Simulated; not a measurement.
# Sb_Li (site 2) (0) in a 88-atom cell of Li5SbO5 (C2/m), part 2 of 2

One charge state (0) of a antisite in Li5SbO5 (C2/m), run in a cell of 88 host atoms with 1 Li taken out and 1 Sb put in.

Plane-wave PAW DFT, PBEsol; relaxation and single points of a defect supercell.

So far: Starting point; Relaxing the atoms, PBEsol.

### 3. Levels and charges at this geometry

Level of this step: plane-wave PAW DFT, PBEsol; single point of a neutral defect supercell on the structure relaxed with PBEsol.

Defect states can disperse in a cell of this size, so the energy is taken again at a 2×2×2 shifted mesh, on the relaxed structure. This run also reports how far each state near the gap is spread.

The sampling is now a 2×2×2 shifted mesh.

The input, q0.point/input.yaml:

```yaml
crystal:
  checkpoint: "../q0.relax.run"
  host: checkpoint
basis:
  ecutwfc: 420
  xc_grid: 2
hamiltonian:
  xc: pbesol
kpoints:
  mp_grid: { grid: [2, 2, 2], shift: [0.5, 0.5, 0.5] }
scf:
  occupations: { method: fermi_dirac, width: 0.01 }
  max_iter: 60
output:
  forces: true
  eigenvalues: true
  charged_corrections:
    epsilon: [3.28, 3.42, 3.24]
    static_epsilon: [[14.06, 0.0, 0.71], [0.0, 11.71, 0.0], [0.71, 0.0, 10.3]]
    defect_position: [0.5, 0.5, 0.75]
  eigenstates: { localisation: true }
  populations: true
  band_densities: [{ bands: [v1, v1] }, { bands: [c1, c1] }]
  write_density: true
  write_potential: true
  volumetric_format: npy
checkpoint:
  read: "../q0.relax.run"
  write: "../q0.point.run"
  compress: false
  write_wavefunctions: false
  write_every: 100000
```

The run is started by

```bash
$ dft run input.yaml --threads 4 --pin off --max-ram 7536MiB --backend cpu --events-out ev --progress --plain --runs-dir out
```

Numbers of over 12 decimals in the logs are rounded to 6 here.

Log:

```text
[...]
crystal.checkpoint: the structure is that of <dir>, a `relax` run, at its step 6: its result, under pbesol at a charge of 0 e; 88 atoms read, 0 with a starting moment; crystal.structure_sha256 for this input is
[...]
Crystal: 88 atoms, lattice volume = 855.080 Å³
Basis set: ecut = 420 eV, 16739 PW (Γ), exchange–correlation on 144×144×160 points (8 copies of the dense FFT grid, shifted against one another)
Bands: 334, of which v1, the nominal top of the filled ones, is band 246 counted from 1 (245 counted from 0)
Symmetry: 1 space group operations
[...]
k-points: 4 of 8 (time reversal used)
[...]
Stability of the state it starts from, as read at its close in the unpolarized treatment: not read negative (Ritz values of 1 − χ₀K, real part plus size of imaginary part, from 1.1 to 1.2, by its mixing steps under no symmetry)
[...]
iter 1 solved again at ethr=1.89e-6 eV; its pass at ethr=3.10e-3 eV (dr2=9.29e-3 eV) is discarded
[...]
SCF iter   8: F=-88085.766989 eV  HF=-88085.766989 eV  |F-HF|=5.03e-9  |Δ(HF+E_count)|=   1.30e-8  Δρ=8.66e-7  dr2=6.77e-9  ethr=2.03e-11  ⟨swp⟩=7.5  Hψ=6411  notcnv=0
SCF 1 converged in 8 iterations: F = -88085.766989 eV  dr2 = 6.77e-9
[...]
SCF converged after 8 iterations
Free energy (F): -88085.766989 eV
[...]
Internal energy: -88085.766989 eV  (E = F + TS)
E sigma→0 (E₀):  -88085.766989 eV
Fermi energy:    8.070568 eV
[...]
--- Forces (eV/Å), atoms counted from 1 ---
  atom   1  Li     0.00357918     0.00118242     0.01114151
  atom   2  Li     0.00079397     0.00100847    -0.00173536
  [... 13 atoms left out ...]
  atom  16  Li    -0.00509051     0.00131614    -0.00322208
  [... 3 atoms left out ...]
  atom  20  O     -0.01474617     0.00210181     0.04794223
  [... 1 atom left out ...]
  atom  22  O     -0.00448548     0.00314040    -0.03995220
  [... 13 atoms left out ...]
  atom  36  Li    -0.00426339    -0.02527053     0.01797473
  atom  37  Li     0.00232678    -0.02548204    -0.01771958
  [... 20 atoms left out ...]
  atom  58  Li    -0.00056834     0.02456795     0.01892540
  [... 19 atoms left out ...]
  atom  78  Li     0.00769453    -0.00001972     0.00327553
  atom  79  Sb     0.00220183    -0.00333507     0.00246212
  [... 4 atoms left out ...]
  atom  84  O      0.00749897     0.00265317     0.03461494
  [... 2 atoms left out ...]
  atom  87  O      0.00802800     0.00341691    -0.04768774
  [... 1 atom left out ...]
  max |Σ_I F_I| component: 6.34e-6 eV/Å
--- Band table (eV) ---
[...]
[... further k-points left out ...]
--- Löwdin populations: 88 sites ---
  site symbol       q [e]
     0     Li      2.2596
     1     Li      2.2453
  [... 13 atoms left out ...]
    15     Li      2.2618
  [... 3 atoms left out ...]
    19      O      6.9604
  [... 1 atom left out ...]
    21      O      6.9803
  [... 13 atoms left out ...]
    35     Li      2.2869
    36     Li      2.2869
  [... 20 atoms left out ...]
    57     Li      2.2869
  [... 19 atoms left out ...]
    77     Li      2.2619
    78     Sb     14.5567
  [... 4 atoms left out ...]
    83      O      6.9805
  [... 2 atoms left out ...]
    86      O      6.9605
  [... 1 atom left out ...]
  spilling = 0.009338 (of n_electrons = 492.000000)
--- Band densities, each state counted as filled ---
  window                                       electrons  max residual (eV)  cut levels
  bands: [v1, v1]                               2.000000             2.3e-9           0
  bands: [c1, c1]                               2.000000             2.8e-4           0
```

Elapsed: 4 min, on 4 threads of Arm Neoverse N1, shared host; peak memory 4.9 GiB; 14 min of CPU time.

In the SCF lines HF is the Harris–Foulkes energy and dr2 the Hartree energy of the density residual, in eV; the loop may stop once dr2 is under the threshold and the program's other checks hold. Hψ counts applications of the Hamiltonian.

Under PBEsol at a 2×2×2 shifted mesh the largest force component on this structure is 0.05 eV/Å.

From eigenstates.tsv, first k-point; energies on the run's zero. The participation number counts the atoms that a state is spread over, of 88; bands count from 0.

```
spin  band  energy (eV)  occupation  participation  largest share on  share
both   240        5.157        2.00           16.1               O63   0.09
both   241        5.186        2.00           28.3                O8   0.05
both   242        5.218        2.00           30.9               O32   0.05
both   243        5.236        2.00           31.0               O21   0.05
both   244        6.136        2.00            7.4              Sb79   0.22
both   245        7.429        2.00            4.9              Sb79   0.43
both   246        8.907        0.00           58.8              Sb83   0.04
both   247        9.174        0.00           47.3              Sb83   0.05
both   248        9.264        0.00           49.8              Sb72   0.04
both   249        9.529        0.00           37.4              Sb28   0.06
both   250       10.244        0.00           28.3              Li35   0.09
```

Under PBEsol at the first k-point of a 2×2×2 shifted mesh, the highest filled state is spread over 5 of 88 atoms, and the lowest empty one, 1.48 eV above it, is spread over 59 of 88 atoms.

Löwdin populations of the atoms near the centre, and their excess over far atoms of the same element, which can also hold differences between inequivalent host sites (the log counts sites from 0):

```
atom  distance from the centre (Å)  electrons  excess
Sb79                          0.01     14.557   1.680
 O84                          2.22      6.980  -0.076
 O22                          2.22      6.980  -0.076
 O20                          2.27      6.960  -0.096
 O87                          2.29      6.961  -0.096
Li16                          2.85      2.262   0.004
Li78                          2.85      2.262   0.004
Li36                          3.00      2.287   0.029
```

Smooth density of the highest filled band in the ac plane at fractional y = 0.500, through the centre, with atoms of Li and Sb within 0.45 Å of it.

Ten steps, logarithmic in the rise over the least value, from '_' (0.00 × 1e-2 Å⁻³) to '@' (7.21 × 1e-2 Å⁻³), each cell a mean:
```
________________....::::..______..==##%%##==::..__________
..__......____..::==++==::______..**@@%%**==....______....
..__......__..::++##%%##--______..--++==::__________::::::
____________..--++##%%**::::..::++++++==::..____....::::..
____________..::--======++==--==**####**==::________....__
________________..::++######@@@@**%%##++--..______________
________________::==**%%####%%##****++--......____________
__......__..__..::==**##**==__::==--++****==::..__________
..::::::....____..::----==--......==%%%%##==::____________
..::::________..--++##**::______..==##**++--..__..::....__
....________..--++%%@@%%--________--==--::..____....______
____________..--++****++::__....__......__________________
______________::------::......____________________________
______..::..____......____________________________________
__....__..________________________________________________
__________________________________________________________
__________________________________________________________
__________________________________________________________
__________________________________________________________
__________________________________________________________
______________________________________________________..__
________________________________________________....______
__________________________________....::::..____....______
__________________________........::======--::____________
```
Columns run along a (10.5 Å), rows up along c (11.6 Å). Atoms in or near the plane, at fractional coordinates: Li at (0.00, 0.25), Sb at (0.00, 0.00), Li at (0.00, 0.75), Sb at (0.00, 0.50), Li at (0.50, 0.25), Sb at (0.50, 0.01), Sb at (0.50, 0.75), Sb at (0.50, 0.49).

Smooth density of the lowest empty band in the ac plane at fractional y = 0.500, through the centre, with atoms of Li and Sb within 0.45 Å of it.

Ten even steps from '0' (-3.04 × 1e-2 Å⁻³) to '9' (3.66 × 1e-2 Å⁻³), each cell a mean:
```
45544444444688687555444444554
54555444444468975664444444455
44554444445645544544444445544
44444444445544444444444445544
44444444444444444444444444444
44444444444444444444444444444
44444444444444444444444444444
44444444444444444444444444444
44455444444444444565444444444
44444444444554665554444445654
55544444445657998644444445545
34554444445577338754444444554
45544444444685037544444444554
54554444444577775664444444455
44554444444545555754444445444
44444444445654444444444445544
44444444444444444444444444444
44444444444444444444444444444
44444444444444444444444444444
44444444444444444554444444444
44455444444554444564444444444
54444444445765665544444445554
55554444445556557754444444445
34554444444585018754444444554
```
Columns run along a (10.5 Å), rows up along c (11.6 Å). Atoms in or near the plane, at fractional coordinates: Li at (0.00, 0.25), Sb at (0.00, 0.00), Li at (0.00, 0.75), Sb at (0.00, 0.50), Li at (0.50, 0.25), Sb at (0.50, 0.01), Sb at (0.50, 0.75), Sb at (0.50, 0.49).

Valence density in the ac plane at fractional y = 0.500, through the centre, with atoms of Li and Sb within 0.45 Å of it. It is the smooth field of the valence electrons, not physical close to the nuclei.

Ten steps, logarithmic in the rise over the least value, from '0' (0 e/Å³) to '9' (17 e/Å³), each cell a mean:
```
86333210001246764343210001368
43454310012233323454210012344
12454200134432112333100134432
11232100234432222211001245421
32100000123224665210001233211
75100000001147996310000111026
63112210000247985211100000026
01244320000134432233210001111
12354310012222112454310023431
22332100124432122333100245532
65421000135433444221000234434
98421000123336986310000112358
96332210001248985322100001368
43454310001235653454210012334
12454210013332223554200123432
12332100135532112332000245421
32100000134421231100000233211
75100000112114773000000011026
63112210000004651122200000026
11244310001111112354310001111
12344310023432112443200023431
23332100135543333321000245532
66421000124435786310000234335
98421000011247996321100112358
```
Columns run along a (10.5 Å), rows up along c (11.6 Å). Atoms in or near the plane, at fractional coordinates: Li at (0.00, 0.25), Sb at (0.00, 0.00), Li at (0.00, 0.75), Sb at (0.00, 0.50), Li at (0.50, 0.25), Sb at (0.50, 0.01), Sb at (0.50, 0.75), Sb at (0.50, 0.49).

### 4. What came out

| Item | Value |
| --- | --- |
| charge | 0 |
| total moment | none, the run has no spin polarisation |
| energy gained in the first finished relaxation of this state as set up | 4.16 eV, from the randomly displaced start |
| largest displacement from the ideal sites | 0.27 Å |
| neighbours of Sb79 | O 2.22, O 2.22, O 2.28, O 2.28, Li 2.85, Li 2.85 Å |
| move of Sb79 off its site | 0.00 Å |
| highest filled state at the first k-point | spread over 5 of 88 atoms |
| lowest empty state at the first k-point | 1.48 eV above it, spread over 59 of 88 atoms |

In words: At charge 0 the cell relaxes by 4.16 eV from its start (a figure that depends in part on that start) in its first finished relaxation; after the last one (PBEsol) atoms stand up to 0.27 Å from the ideal sites; at the first k-point the highest filled state is spread over 5 of 88 atoms and the lowest empty one lies 1.48 eV above it. place-levels (PBEsol) holds charge 0 at 0 μB, and puts (+1/0) at 2.04 eV (no change of the lowest state) above the valence top, with a gap of 3.13 eV. The energy fell by 4.157 eV from the randomly displaced start; against the sites as typed, O84 ends farthest off, by 0.27 Å, once the mean shift is taken out. Limits: the images are only 8.1 Å apart; PBEsol makes the gap too small and tends to spread out bound carriers; spin–orbit coupling, which can matter with heavy atoms, is left out.

[Logs are printed without paths, hosts, clocks, repeated set-up lines and the standing remarks that a program may print on its own settings, such as how far it seeks lower states.]

[Hosts, paths, dates, database ids (printed as entryN), source tags and the programs' standing remarks are cut or masked in the printed files.]

[A defect's name tells the site on which it was built; relaxed atoms can leave that site.]

[For some hosts the program warned that the k-mesh of the response run may be too coarse for force constants and the static dielectric constant; such warnings are not shown here.]
